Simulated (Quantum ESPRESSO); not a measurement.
# Magnetic state of CrTe from several starts

Aim: find out which collinear order of CrTe costs least.

Calculated with Quantum ESPRESSO 7.5; PBEsol with U = 3.5 eV on Cr d (ortho-atomic projectors); plane waves with GBRV 1.5 PBEsol potentials, no spin-orbit coupling.

Most raw output is cut from this account.

## (1) Starting point

Symmetry: P6_3/mmc, No. 194, hexagonal system. The conventional cell has a = 3.981 Å, b = 3.981 Å, c = 6.211 Å, α = 90.00°, β = 90.00°, γ = 120.00°. Nearest to Cr lie 6 Te at 2.77 Å and 2 Cr at 3.11 Å. Nearest to Te lie 6 Cr at 2.77 Å. Farther neighbours and most contacts between anions are not listed.

Structure file:

```cif
data_structure
_symmetry_space_group_name_H-M 'P 1'
_symmetry_Int_Tables_number 1
_cell_length_a 3.9810
_cell_length_b 3.9810
_cell_length_c 6.2110
_cell_angle_alpha 90.000
_cell_angle_beta 90.000
_cell_angle_gamma 120.000
_cell_volume 85.25
loop_
_atom_site_label
_atom_site_type_symbol
_atom_site_fract_x
_atom_site_fract_y
_atom_site_fract_z
_atom_site_occupancy
Cr1 Cr 0.00000 0.00000 0.00000 1
Cr2 Cr 0.00000 0.00000 0.50000 1
Te3 Te 0.33333 0.66667 0.25000 1
Te4 Te 0.66667 0.33333 0.75000 1
```

The cell comes from the Crystallography Open Database.

## (2) Run 1 (ferro ++)

The signs are those of the starting moments on the seeded atoms, the atoms that are given a moment.

pw.in

```
&CONTROL
  calculation = 'scf'
  prefix = 'pwscf'
  outdir = './tmp'
  pseudo_dir = './pseudo'
  disk_io = 'nowf'
/
&SYSTEM
  ibrav = 0
  celldm(1) = 8
  nat = 4
  ntyp = 2
  ecutwfc = 40
  ecutrho = 280
  nbnd = 31
  occupations = 'smearing'
  smearing = 'fd'
  degauss = 0.00367493
  nspin = 2
  starting_magnetization(1) = 0.2143
  starting_magnetization(2) = 0
/
&ELECTRONS
  conv_thr = 8d-09
  electron_maxstep = 150
  mixing_beta = 0.3
/
ATOMIC_SPECIES
Cr     51.9961 cr_pbesol_v1.5.uspp.F.UPF
Te    127.6000 te_pbesol_v1.uspp.F.UPF
CELL_PARAMETERS alat
   0.9403749627669    0.0000000000000    0.0000000000000
  -0.4701874813834    0.8143886068470    0.0000000000000
   0.0000000000000    0.0000000000000    1.4671361200063
ATOMIC_POSITIONS crystal
Cr      0.0000000000    0.0000000000    0.0000000000
Cr      0.0000000000    0.0000000000    0.5000000000
Te      0.3333333333    0.6666666667    0.2500000000
Te      0.6666666667    0.3333333333    0.7500000000
K_POINTS automatic
8 8 4 0 0 0
HUBBARD {ortho-atomic}
U Cr-3d 3.5000
```

The run is started by

```console
OMP_NUM_THREADS=1 mpirun -n 4 pw.x -nk 4 -in pw.in > pw.out
```

The job ended after 27 s (4 MPI ranks of Intel Xeon at 2.70GHz, shared host; peak memory 0.56 GiB).

Spin moment in the atom's sphere by atom:

```csv
atom,spin moment in the atom's sphere (μB)
Cr1,3.87
Cr2,3.87
Te3,-0.19
Te4,-0.19
```

This step gave:

| Item | Value |
| --- | --- |
| smearing term TS | 0.01006 eV |
| magnetization | 8 μB |
| absolute magnetization | 8.978 μB |
| final state | ferromagnetic |

## (3) Run 2 (antiferro q=(0,1/2,0) +−−+)

The cell is doubled to 8 atoms to hold this order. The wavevector q is in fractions of the reciprocal vectors of the crystal's primitive cell, as the cells of these inputs are built from it; moments change sign between cells as cos(2π q·R).

pw.in

```
&CONTROL
  calculation = 'scf'
  prefix = 'pwscf'
  outdir = './tmp'
  pseudo_dir = './pseudo'
  disk_io = 'nowf'
/
&SYSTEM
  ibrav = 0
  celldm(1) = 8
  nat = 8
  ntyp = 3
  ecutwfc = 40
  ecutrho = 280
  nbnd = 52
  occupations = 'smearing'
  smearing = 'fd'
  degauss = 0.00367493
  nspin = 2
  starting_magnetization(1) = 0.2143
  starting_magnetization(2) = -0.2143
  starting_magnetization(3) = 0
/
&ELECTRONS
  conv_thr = 1.6d-08
  electron_maxstep = 150
  mixing_beta = 0.3
/
ATOMIC_SPECIES
Cr1    51.9961 cr_pbesol_v1.5.uspp.F.UPF
Cr2    51.9961 cr_pbesol_v1.5.uspp.F.UPF
Te    127.6000 te_pbesol_v1.uspp.F.UPF
CELL_PARAMETERS alat
   0.9403749627669    0.0000000000000    0.0000000000000
  -0.9403749627669    1.6287772136941    0.0000000000000
   0.0000000000000    0.0000000000000    1.4671361200063
ATOMIC_POSITIONS crystal
Cr1     0.0000000000    0.0000000000    0.0000000000
Cr2     0.0000000000    0.5000000000    0.0000000000
Cr2     0.0000000000    0.0000000000    0.5000000000
Cr1     0.0000000000    0.5000000000    0.5000000000
Te      0.3333333333    0.3333333334    0.2500000000
Te      0.3333333333    0.8333333333    0.2500000000
Te      0.6666666667    0.1666666666    0.7500000000
Te      0.6666666667    0.6666666666    0.7500000000
K_POINTS automatic
8 4 4 0 0 0
HUBBARD {ortho-atomic}
U Cr1-3d 3.5000
U Cr2-3d 3.5000
```

It took 3.4 min on 4 MPI ranks; peak memory 1.4 GiB.

Spin moment in the atom's sphere by atom:

```csv
atom,spin moment in the atom's sphere (μB)
Cr1,3.81
Cr2,-3.81
Cr3,-3.81
Cr4,3.81
Te5,0.00
Te6,0.00
Te7,0.00
Te8,0.00
```

Read from the output:

- smearing term TS: 0.03432 eV
- magnetization: 0 μB
- absolute magnetization: 17.31 μB
- final state: antiferromagnetic

## (4) Run 3 (antiferro +−)

pw.in

```
&CONTROL
  calculation = 'scf'
  prefix = 'pwscf'
  outdir = './tmp'
  pseudo_dir = './pseudo'
  disk_io = 'nowf'
/
&SYSTEM
  ibrav = 0
  celldm(1) = 8
  nat = 4
  ntyp = 3
  ecutwfc = 40
  ecutrho = 280
  nbnd = 28
  occupations = 'smearing'
  smearing = 'fd'
  degauss = 0.00367493
  nspin = 2
  starting_magnetization(1) = 0.2143
  starting_magnetization(2) = -0.2143
  starting_magnetization(3) = 0
/
&ELECTRONS
  conv_thr = 8d-09
  electron_maxstep = 150
  mixing_beta = 0.3
/
ATOMIC_SPECIES
Cr1    51.9961 cr_pbesol_v1.5.uspp.F.UPF
Cr2    51.9961 cr_pbesol_v1.5.uspp.F.UPF
Te    127.6000 te_pbesol_v1.uspp.F.UPF
CELL_PARAMETERS alat
   0.9403749627669    0.0000000000000    0.0000000000000
  -0.4701874813834    0.8143886068470    0.0000000000000
   0.0000000000000    0.0000000000000    1.4671361200063
ATOMIC_POSITIONS crystal
Cr1     0.0000000000    0.0000000000    0.0000000000
Cr2     0.0000000000    0.0000000000    0.5000000000
Te      0.3333333333    0.6666666667    0.2500000000
Te      0.6666666667    0.3333333333    0.7500000000
K_POINTS automatic
8 8 4 0 0 0
HUBBARD {ortho-atomic}
U Cr1-3d 3.5000
U Cr2-3d 3.5000
```

It took 30 s on 4 MPI ranks; peak memory 0.58 GiB; 2 min of CPU time.

Spin moment in the atom's sphere by atom:

```csv
atom,spin moment in the atom's sphere (μB)
Cr1,3.80
Cr2,-3.80
Te3,0.00
Te4,0.00
```

This step gave:

| Item | Value |
| --- | --- |
| smearing term TS | 0.03513 eV |
| magnetization | 0 μB |
| absolute magnetization | 8.512 μB |
| final state | antiferromagnetic |

## (5) Run 4, typed as antiferro q=(0,0,1/2) +−+−

The cell is doubled to 8 atoms to hold this order.

pw.in: that of step 4 with these lines changed.

```diff
@@ -10,3 +10,3 @@
   celldm(1) = 8
-  nat = 4
+  nat = 8
   ntyp = 3
@@ -14,3 +14,3 @@
   ecutrho = 280
-  nbnd = 28
+  nbnd = 52
   occupations = 'smearing'
@@ -24,3 +24,3 @@
 &ELECTRONS
-  conv_thr = 8d-09
+  conv_thr = 1.6d-08
   electron_maxstep = 150
@@ -35,3 +35,3 @@
   -0.4701874813834    0.8143886068470    0.0000000000000
-   0.0000000000000    0.0000000000000    1.4671361200063
+   0.0000000000000    0.0000000000000    2.9342722400127
 ATOMIC_POSITIONS crystal
@@ -39,6 +39,10 @@
 Cr2     0.0000000000    0.0000000000    0.5000000000
-Te      0.3333333333    0.6666666667    0.2500000000
-Te      0.6666666667    0.3333333333    0.7500000000
+Cr1     0.0000000000    0.0000000000    0.2500000000
+Cr2     0.0000000000    0.0000000000    0.7500000000
+Te      0.3333333333    0.6666666667    0.1250000000
+Te      0.3333333333    0.6666666667    0.6250000000
+Te      0.6666666667    0.3333333333    0.3750000000
+Te      0.6666666667    0.3333333333    0.8750000000
 K_POINTS automatic
-8 8 4 0 0 0
+8 8 2 0 0 0
 HUBBARD {ortho-atomic}
```

Wall time 93 s (4 MPI ranks); peak memory 1.2 GiB.

Numbers from this step:

```yaml
smearing_term_ts: 0.02737 eV
magnetization: 0 μB
absolute_magnetization: 17.51 μB
final_state: antiferromagnetic
largest_moment: 3.835 μB
```

## (6) Energies of the orders

An order is kept where moments of 0.15 μB or more survive with the typed signs; meshes match where a doubled cell samples the same k points as the first cell.

Orders:

```csv
start,final state,typed order kept,energy over the lowest (meV a seeded atom),largest site moment (μB),net moment (μB a cell of the first run),mesh matched,CPU time (s)
ferro ++,ferromagnetic,yes,0,3.867,8,yes,104.5
"antiferro q=(0,1/2,0) +--+",antiferromagnetic,yes,120.1,3.814,0,yes,808.9
antiferro +-,antiferromagnetic,yes,244.8,3.804,0,yes,117.3
"antiferro q=(0,0,1/2) +-+-",antiferromagnetic,yes,120.9,3.835,0,yes,371.9
```

## (7) Occupations of the corrected shells in the lowest state

Occupations of the Hubbard shells:

```csv
block,type,shell,spin,electrons,occupation numbers
1,Cr,3d,up,4.428,0.786 0.786 0.947 0.954 0.954
1,Cr,3d,down,0.2414,0.018 0.018 0.025 0.090 0.090
2,Cr,3d,up,4.428,0.786 0.786 0.947 0.954 0.954
2,Cr,3d,down,0.2414,0.018 0.018 0.025 0.090 0.090
```

## (8) Summary of results

```json
{
 "lowest state found": "ferromagnetic (from ferro ++)",
 "largest site moment": "3.87 μB",
 "next state with moments": "antiferromagnetic, 120 meV a seeded atom higher"
}
```

This is the lowest of 4 collinear or spinless starts, no proof of the ground state. Degenerate orbitals of a corrected shell are partly filled. Whether a state of lower symmetry lies under this one was not tested; under a U it often does.

[Logs and program files are shortened in this print: banners, set-up blocks, solver, clock and traceback lines can be left out without a mark of their own.]

[Logs are printed without paths, hosts, clocks, repeated set-up lines and the standing remarks that a program may print on its own settings, such as how far it seeks lower states.]

[Hosts, paths, dates, database ids (printed as entryN), source tags and the programs' standing remarks are cut or masked in the printed files.]

[Where a cell is said to come from a database of computed structures, the database is the Materials Project.]
